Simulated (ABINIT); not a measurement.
# Be2C (Fm-3m): G0W0 in ABINIT against the bands in the screening

Aim: move the bands in the screening of a G0W0 run on Be2C (Fm-3m) over a wide range.

Method: PBE and many-body steps on it, plane waves, in ABINIT 10.8.3.

The database entry behind the starting cell differs from later determinations by our own check (0.1 to 0.3 % short, probably kX units), so it need not match the best structure at ambient conditions.

## Step 1: The starting structure

Symmetry: Fm-3m, No. 225, cubic system. Conventional cell: a = 4.330 Å, b = 4.330 Å, c = 4.330 Å, α = 90.00°, β = 90.00°, γ = 90.00°. Nearest to Be lie 4 C at 1.87 Å. Nearest to C lie 8 Be at 1.87 Å. Farther neighbours are not listed.

The cell and positions come from the Crystallography Open Database and are kept as given unless a step says otherwise.

## Step 2: Screening, 4×4×4 mesh, 14 bands, screening to 130.6 eV

This step: ABINIT 10.8.3; RPA screening on PBE, plane waves, norm-conserving pseudopotentials.

The RPA dielectric matrix is built and inverted for each q.

Contents of run.abi:

```
acell 3*1.0 Angstrom
rprim 
  -0.000000000000 2.165000000000 2.165000000000
  2.165000000000 0.000000000000 2.165000000000
  2.165000000000 2.165000000000 -0.000000000000
ntypat 2
znucl 4 6
natom 3
typat 1 1 2
xred 
  0.250000000000 0.250000000000 0.250000000000
  0.750000000000 0.750000000000 0.750000000000
  0.000000000000 0.000000000000 0.000000000000
pp_dirpath "pseudos"
pseudos "Be.upf, C.upf"
ecut 38
ngkpt 4 4 4
nshiftk 1
shiftk 0 0 0
kptopt 1
chksymbreak 0
istwfk *1
occopt 1
irdwfk 1
optdriver 3
nband 14
ecuteps 4.8
inclvkb 2
awtr 1
symchi 1
indata_prefix "in"
outdata_prefix "out"
tmpdata_prefix "tmp"
```

Run with:

```bash
OMP_NUM_THREADS=1 mpirun -n 4 abinit run.abi > log
```

The program printed:

```text
.Version 10.8.3 of ABINIT. v10.8.2 released Aug 2026.

 Symmetries : space group Fm -3 m (#225); Bravais cF (face-center cubic)
[... echo of the input left out ...]
== DATASET  1 ==================================================================
-   mpi_nproc: 4, omp_nthreads: 1 (-1 if OMP is not activated)

--- !DatasetInfo
iteration_state: {dtset: 1, }
dimensions: {natom: 3, nkpt: 8, mband: 14, nsppol: 1, nspinor: 1, nspden: 1, mpw: 1540, }
cutoff_energies: {ecut:  38.0, pawecutdg:  -1.0, }
electrons: {nelect:   1.20000000E+01, charge:   0.00000000E+00, occopt:   1.00000000E+00, tsmear:   1.00000000E-02, }

 SCREENING: Calculation of the susceptibility and dielectric matrices

 Based on a program developped by R.W. Godby, V. Olevano, G. Onida, and L. Reining.
 Incorporated in ABINIT by V. Olevano, G.-M. Rignanese, and M. Torrent.
.Using double precision arithmetic ; gwpc =  8

[... cell and pseudopotentials left out ...]
--------------------------------------------------------------------------------

 ==== K-mesh for the wavefunctions ====
 Number of points in the irreducible wedge :     8
[... list of points left out ...]
 Together with 48 symmetry operations and time-reversal symmetry
 yields    64 points in the full Brillouin Zone.

 ==== Q-mesh for the screening function ====
 Number of points in the irreducible wedge :     8
[... list of points left out ...]
 Together with 48 symmetry operations and time-reversal symmetry
 yields    64 points in the full Brillouin Zone.

 setmesh: FFT mesh size selected  =    24x   24x   24
          total number of points  =        13824

 vcoul_init : cutoff-mode = AUXILIARY_FUNCTION
 q-points for optical limit:   1
     1)      0.000010    0.000020    0.000030

- screening: taking advantage of time-reversal symmetry
- Maximum band index for partially occupied states nbvw = 6
- Remaining bands to be divided among processors   nbcw = 8
- Number of bands treated by each node ~2

 Number of electrons calculated from density =   12.0000; Expected =   12.0000
 average of density, n =  0.087616
 r_s =    1.3967
 omega_plasma =   28.5526 [eV]

 calculating chi0 at frequencies [eV] :
  1    0.000000E+00    0.000000E+00
  2    0.000000E+00    2.855263E+01

--------------------------------------------------------------------------------
  q-point number  1        q = ( 0.000000, 0.000000, 0.000000) [r.l.u.]
--------------------------------------------------------------------------------
[... chi0 elements left out ...]
 For q-point:  0.000010 0.000020 0.000030
  dielectric constant =   8.2084
  dielectric constant without local fields =   8.9563

  Average fulfillment of the sum rule on Im[epsilon] for q-point    1 :     17.15  [%]
[... wings left out ...]
  q-point number  2        q = ( 0.250000, 0.000000, 0.000000) [r.l.u.]
--------------------------------------------------------------------------------
[... chi0 elements left out ...]
  Average fulfillment of the sum rule on Im[epsilon] for q-point    2 :     50.50  [%]

 [... 6 further q-points ...]
```

The job ended after 1.9 s (4 MPI ranks of Arm Neoverse V2, shared host; peak memory 0.09 GiB; 7.3 s of CPU time).

This step gave:

```
ε∞ with local fields, on this mesh, along the program's q direction : 8.208
the same without local fields                                       : 8.956
plasma frequency                                                    : 28.55 eV
plane waves in the screening matrix                                 : 65
```

Local fields lower ε∞ by 8 %. On a Γ-centred mesh this coarse the value itself is usually too large, while a short band sum pulls it down.

## Step 3: 14 bands

The self-energy is evaluated for the states that the input lists, and the levels follow from it, in one-shot runs by the linearised quasiparticle equation.

This step: G0W0 on PBE, plane waves, norm-conserving pseudopotentials.

run.abi: that of step 2 with these lines changed.

```diff
@@ -24,8 +24,17 @@
 irdwfk 1
-optdriver 3
-nband 14
+optdriver 4
+nband 21
+gwcalctyp 0
+ecutsigx 38
+symsigma 1
+nkptgw 2
+kptgw 
+  0.0000000000 0.0000000000 0.0000000000
+  0.5000000000 0.5000000000 0.0000000000
+bdgw 
+  4 9
+  5 8
 ecuteps 4.8
-inclvkb 2
-awtr 1
-symchi 1
+irdscr 1
+ppmodel 1
 indata_prefix "in"
```

The program printed:

```text
.Version 10.8.3 of ABINIT. v10.8.2 released Aug 2026.

 Symmetries : space group Fm -3 m (#225); Bravais cF (face-center cubic)
[... echo of the input left out ...]
== DATASET  1 ==================================================================
-   mpi_nproc: 4, omp_nthreads: 1 (-1 if OMP is not activated)

--- !DatasetInfo
iteration_state: {dtset: 1, }
dimensions: {natom: 3, nkpt: 8, mband: 21, nsppol: 1, nspinor: 1, nspden: 1, mpw: 1540, }
cutoff_energies: {ecut:  38.0, pawecutdg:  -1.0, }
electrons: {nelect:   1.20000000E+01, charge:   0.00000000E+00, occopt:   1.00000000E+00, tsmear:   1.00000000E-02, }

 SIGMA: Calculation of the GW corrections

 Based on a program developped by R.W. Godby, V. Olevano, G. Onida, and L. Reining.
 Incorporated in ABINIT by V. Olevano, G.-M. Rignanese, and M. Torrent.
.Using double precision arithmetic ; gwpc =  8

[... cell and pseudopotentials left out ...]
--------------------------------------------------------------------------------

 ==== K-mesh for the wavefunctions ====
 Number of points in the irreducible wedge :     8
[... list of points left out ...]
 Together with 48 symmetry operations and time-reversal symmetry
 yields    64 points in the full Brillouin Zone.

 ==== Q-mesh for screening function ====
 Number of points in the irreducible wedge :     8
[... list of points left out ...]
 Together with 48 symmetry operations and time-reversal symmetry
 yields    64 points in the full Brillouin Zone.

 vcoul_init : cutoff-mode = AUXILIARY_FUNCTION
 q-points for optical limit:   1
     1)      0.000010    0.000020    0.000030
 setmesh: FFT mesh size selected  =    36x   36x   36
          total number of points  =        46656

 Number of electrons calculated from density =   12.0000; Expected =   12.0000
 average of density, n =  0.087616
 r_s =    1.3967
 omega_plasma =   28.5526 [eV]

 === KS Band Gaps ===
  >>>> For spin  1
   Minimum direct gap =   4.1717 [eV], located at k-point      :   0.0000  0.0000  0.0000
   Fundamental gap    =   1.1744 [eV], Top of valence bands at :   0.0000  0.0000  0.0000
                                       Bottom of conduction at :   0.5000  0.5000  0.0000
 SIGMA fundamental parameters:
 PLASMON POLE MODEL  1
 number of plane-waves for SigmaX                 1471
 number of plane-waves for SigmaC and W             65
 number of plane-waves for wavefunctions          1471
 number of bands                                    21
 number of independent spin polarizations            1
 number of spinorial components                      1
 number of k-points in IBZ                           8
 number of q-points in IBZ                           8
 number of symmetry operations                      48
 number of k-points in BZ                           64
 number of q-points in BZ                           64
 number of frequencies for dSigma/dE                 9
 frequency step for dSigma/dE [eV]                0.25
 number of omega for Sigma on real axis              0
 max omega for Sigma on real axis  [eV]           0.00
 zcut for avoiding poles [eV]                     0.10

 EPSILON^-1 parameters (SCR file):
 dimension of the eps^-1 matrix on file             65
 dimension of the eps^-1 matrix used                65
 number of plane-waves for wavefunctions          1471
 number of bands                                    14
 number of q-points in IBZ                           8
 number of frequencies                               2
 number of real frequencies                          1
 number of imag frequencies                          1

 matrix elements of self-energy operator (all in [eV])

 Perturbative Calculation

--- !SelfEnergy_ee
iteration_state: {dtset: 1, }
kpoint     : [   0.000,    0.000,    0.000, ]
spin       : 1
KS_gap     :    4.172
QP_gap     :    5.234
Delta_QP_KS:    1.063
data: !SigmaeeData |
     Band     E0 <VxcDFT>   SigX SigC(E0)      Z dSigC/dE  Sig(E)    E-E0       E
        4   8.015 -15.028 -17.183   2.610   0.807  -0.239 -14.661   0.367   8.382
        5   8.015 -15.028 -17.183   2.610   0.807  -0.239 -14.661   0.367   8.382
        6   8.015 -15.028 -17.183   2.610   0.807  -0.239 -14.661   0.367   8.382
        7  12.187 -11.931  -6.659  -3.548   0.829  -0.206 -10.501   1.430  13.617
        8  12.187 -11.931  -6.659  -3.548   0.829  -0.206 -10.501   1.430  13.617
        9  12.187 -11.931  -6.659  -3.548   0.829  -0.206 -10.501   1.430  13.617

--- !SelfEnergy_ee
iteration_state: {dtset: 1, }
kpoint     : [   0.500,    0.500,    0.000, ]
spin       : 1
KS_gap     :    5.895
QP_gap     :    6.893
Delta_QP_KS:    0.998
data: !SigmaeeData |
     Band     E0 <VxcDFT>   SigX SigC(E0)      Z dSigC/dE  Sig(E)    E-E0       E
        5   3.294 -13.356 -17.222   3.713   0.790  -0.266 -13.477  -0.121   3.173
        6   3.294 -13.356 -17.222   3.713   0.790  -0.266 -13.477  -0.121   3.173
        7   9.189 -11.110  -6.719  -3.333   0.829  -0.206 -10.233   0.877  10.066
        8  13.803 -12.523  -6.887  -3.987   0.823  -0.216 -11.166   1.357  15.160

== END DATASET(S) ==============================================================
================================================================================

 -outvars: echo values of variables after computation  --------
           etotal      0.0000000000E+00
            nband          21
             nkpt           8
          spgroup         225
 [... the other variables as echoed above ...]

 Calculation completed.
```

Run time: 1.9 s. Hardware: 4 MPI ranks; peak memory 0.12 GiB.

Numbers from this step:

```
G0W0 gap on the points computed              : 1.684 eV
starting gap on the mesh                     : 1.174 eV
k of the valence top                         : 0, 0, 0
k of the conduction bottom                   : 0.5, 0.5, 0
Z at the valence top                         : 0.807
Z at the conduction bottom                   : 0.829
least direct G0W0 gap on the computed points : 5.235 eV
```

The gap on the mesh goes from 1.17 eV to 1.68 eV, a correction of +0.51 eV.

## Step 4: Screening, 4×4×4 mesh, 21 bands, screening to 130.6 eV

This step: RPA screening on PBE, plane waves, norm-conserving pseudopotentials.

run.abi: that of step 3 with these lines changed.

```diff
@@ -24,17 +24,8 @@
 irdwfk 1
-optdriver 4
+optdriver 3
 nband 21
-gwcalctyp 0
-ecutsigx 38
-symsigma 1
-nkptgw 2
-kptgw 
-  0.0000000000 0.0000000000 0.0000000000
-  0.5000000000 0.5000000000 0.0000000000
-bdgw 
-  4 9
-  5 8
 ecuteps 4.8
-irdscr 1
-ppmodel 1
+inclvkb 2
+awtr 1
+symchi 1
 indata_prefix "in"
```

The program printed:

```text
.Version 10.8.3 of ABINIT. v10.8.2 released Aug 2026.

 Symmetries : space group Fm -3 m (#225); Bravais cF (face-center cubic)
[... echo of the input left out ...]
== DATASET  1 ==================================================================
-   mpi_nproc: 4, omp_nthreads: 1 (-1 if OMP is not activated)

--- !DatasetInfo
iteration_state: {dtset: 1, }
dimensions: {natom: 3, nkpt: 8, mband: 21, nsppol: 1, nspinor: 1, nspden: 1, mpw: 1540, }
cutoff_energies: {ecut:  38.0, pawecutdg:  -1.0, }
electrons: {nelect:   1.20000000E+01, charge:   0.00000000E+00, occopt:   1.00000000E+00, tsmear:   1.00000000E-02, }

 SCREENING: Calculation of the susceptibility and dielectric matrices

 Based on a program developped by R.W. Godby, V. Olevano, G. Onida, and L. Reining.
 Incorporated in ABINIT by V. Olevano, G.-M. Rignanese, and M. Torrent.
.Using double precision arithmetic ; gwpc =  8

[... cell and pseudopotentials left out ...]
--------------------------------------------------------------------------------

 ==== K-mesh for the wavefunctions ====
 Number of points in the irreducible wedge :     8
[... list of points left out ...]
 Together with 48 symmetry operations and time-reversal symmetry
 yields    64 points in the full Brillouin Zone.

 ==== Q-mesh for the screening function ====
 Number of points in the irreducible wedge :     8
[... list of points left out ...]
 Together with 48 symmetry operations and time-reversal symmetry
 yields    64 points in the full Brillouin Zone.

 setmesh: FFT mesh size selected  =    24x   24x   24
          total number of points  =        13824

 vcoul_init : cutoff-mode = AUXILIARY_FUNCTION
 q-points for optical limit:   1
     1)      0.000010    0.000020    0.000030

- screening: taking advantage of time-reversal symmetry
- Maximum band index for partially occupied states nbvw = 6
- Remaining bands to be divided among processors   nbcw = 15
- Number of bands treated by each node ~3

 Number of electrons calculated from density =   12.0000; Expected =   12.0000
 average of density, n =  0.087616
 r_s =    1.3967
 omega_plasma =   28.5526 [eV]

 calculating chi0 at frequencies [eV] :
  1    0.000000E+00    0.000000E+00
  2    0.000000E+00    2.855263E+01

--------------------------------------------------------------------------------
  q-point number  1        q = ( 0.000000, 0.000000, 0.000000) [r.l.u.]
--------------------------------------------------------------------------------
[... chi0 elements left out ...]
 For q-point:  0.000010 0.000020 0.000030
  dielectric constant =   8.2358
  dielectric constant without local fields =   9.0061

  Average fulfillment of the sum rule on Im[epsilon] for q-point    1 :     33.25  [%]
[... wings left out ...]
  q-point number  2        q = ( 0.250000, 0.000000, 0.000000) [r.l.u.]
--------------------------------------------------------------------------------
[... chi0 elements left out ...]
  Average fulfillment of the sum rule on Im[epsilon] for q-point    2 :     61.78  [%]

 [... 6 further q-points ...]
```

It took 2.3 s on 4 MPI ranks; peak memory 0.09 GiB; 9 s of CPU time.

This step gave:

- ε∞ with local fields, on this mesh, along the program's q direction: 8.236
- the same without local fields: 9.006
- plasma frequency: 28.55 eV
- plane waves in the screening matrix: 65

(Part 1 of 2 ends here.)

[Paths, hosts, dates, memory and timing lines, banners, echoed tables and standing remarks are left out of the program output.]

[Logs are printed without paths, hosts, clocks, repeated set-up lines and the standing remarks that a program may print on its own settings, such as how far it seeks lower states.]

[Runs of the session that timed out or met a known fault of the program may be left out.]

[Hosts, paths, dates, database ids (printed as entryN), source tags and the programs' standing remarks are cut or masked in the printed files.]

[G0W0 gaps are taken among the corrected bands and points alone; a level outside them can change the order at an edge.]

[Where the unnamed code stands beside ABINIT at settings called matched, ABINIT's density can come from a denser mesh and the files from another edition; pairs whose starting gaps differed by over 0.03 eV were left out, so agreement reads better than it is.]
